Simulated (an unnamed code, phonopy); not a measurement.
# C (Diamond): free energy at 0 K against volume, fitted and tested on a withheld row

System: C (Diamond), 2 C in the cell, space group Fd-3m. From the study “Quasi-harmonic thermodynamics of C (Diamond, Fd-3m)”.

Method: DFT PBE+D3(BJ), scalar-relativistic, plane waves, PAW (unnamed code). Settings shared by all rows: 12×12×12 k-mesh, fixed occupations.

Computed values, one withheld:

```
volume (Å³/atom)  free energy at 0 K (meV/atom)
          5.6265                           2.58
           5.682                              ?
          5.7114                           1.72
          5.7379                           2.14
          5.7944                           4.12
```

Q: What free energy at 0 K should the row at volume = 5.682 Å³/atom hold? Fit a suitable law to the other rows.

**Law.** Energy against volume follows the Birch–Murnaghan form, which is a polynomial in the Eulerian strain: second order (which fixes B′ at 4), a parabola in t = (V/5.7114)^(−2/3) − 1. In symbols, E = c0 + c1 t + c2 t², with free energy at 0 K in meV/atom.

**Fit.** Least squares on 4 rows gives c0 = 1.7155, c1 = -86.4098 and c2 = 17202.3.

```
volume (Å³/atom)           t  computed    fit  computed − fit
          5.6265    0.010034      2.58  2.581          -0.001
          5.7114           0      1.72  1.716           0.004
          5.7379  -0.0030813      2.14  2.145          -0.005
          5.7944  -0.0095724      4.12  4.119           0.001
```

The slope vanishes at t = 0.002512, so the minimum lies at V = 5.7114 × (1 + t)^(−3/2) = 5.69 Å³/atom. There B = V d²E/dV² = (4/9)(1 + t)² (d²E/dt²) / V = 433 GPa.

**Prediction.** At volume = 5.682 Å³/atom, t = 0.0034465, so the law predicts 1.622 meV/atom. The computed value is 1.62 meV/atom, within one unit of its last digit of the prediction. The row lies between fitted rows, so this is an interpolation.

Measured cost of this study's runs, whether or not they are used above (unnamed code, PBE+D3(BJ), C, 2 atoms, k-mesh 12×12×12), all on 4 threads of Arm Neoverse N1, shared host:

| run | cutoff | q-mesh | wall time |
| --- | --- | --- | --- |
| cell relaxation | 420 eV | – | 3.2 s |
| DFPT phonons and thermal expansion | 487.2 eV | 6×6×6 | 10 min |

[Logs are printed without paths, hosts, clocks, repeated set-up lines and the standing remarks that a program may print on its own settings, such as how far it seeks lower states.]

[Hosts, paths, dates, database ids (printed as entryN), source tags and the programs' standing remarks are cut or masked in the printed files.]

[A step with changed settings may run another functional than the one named; its input shows which.]
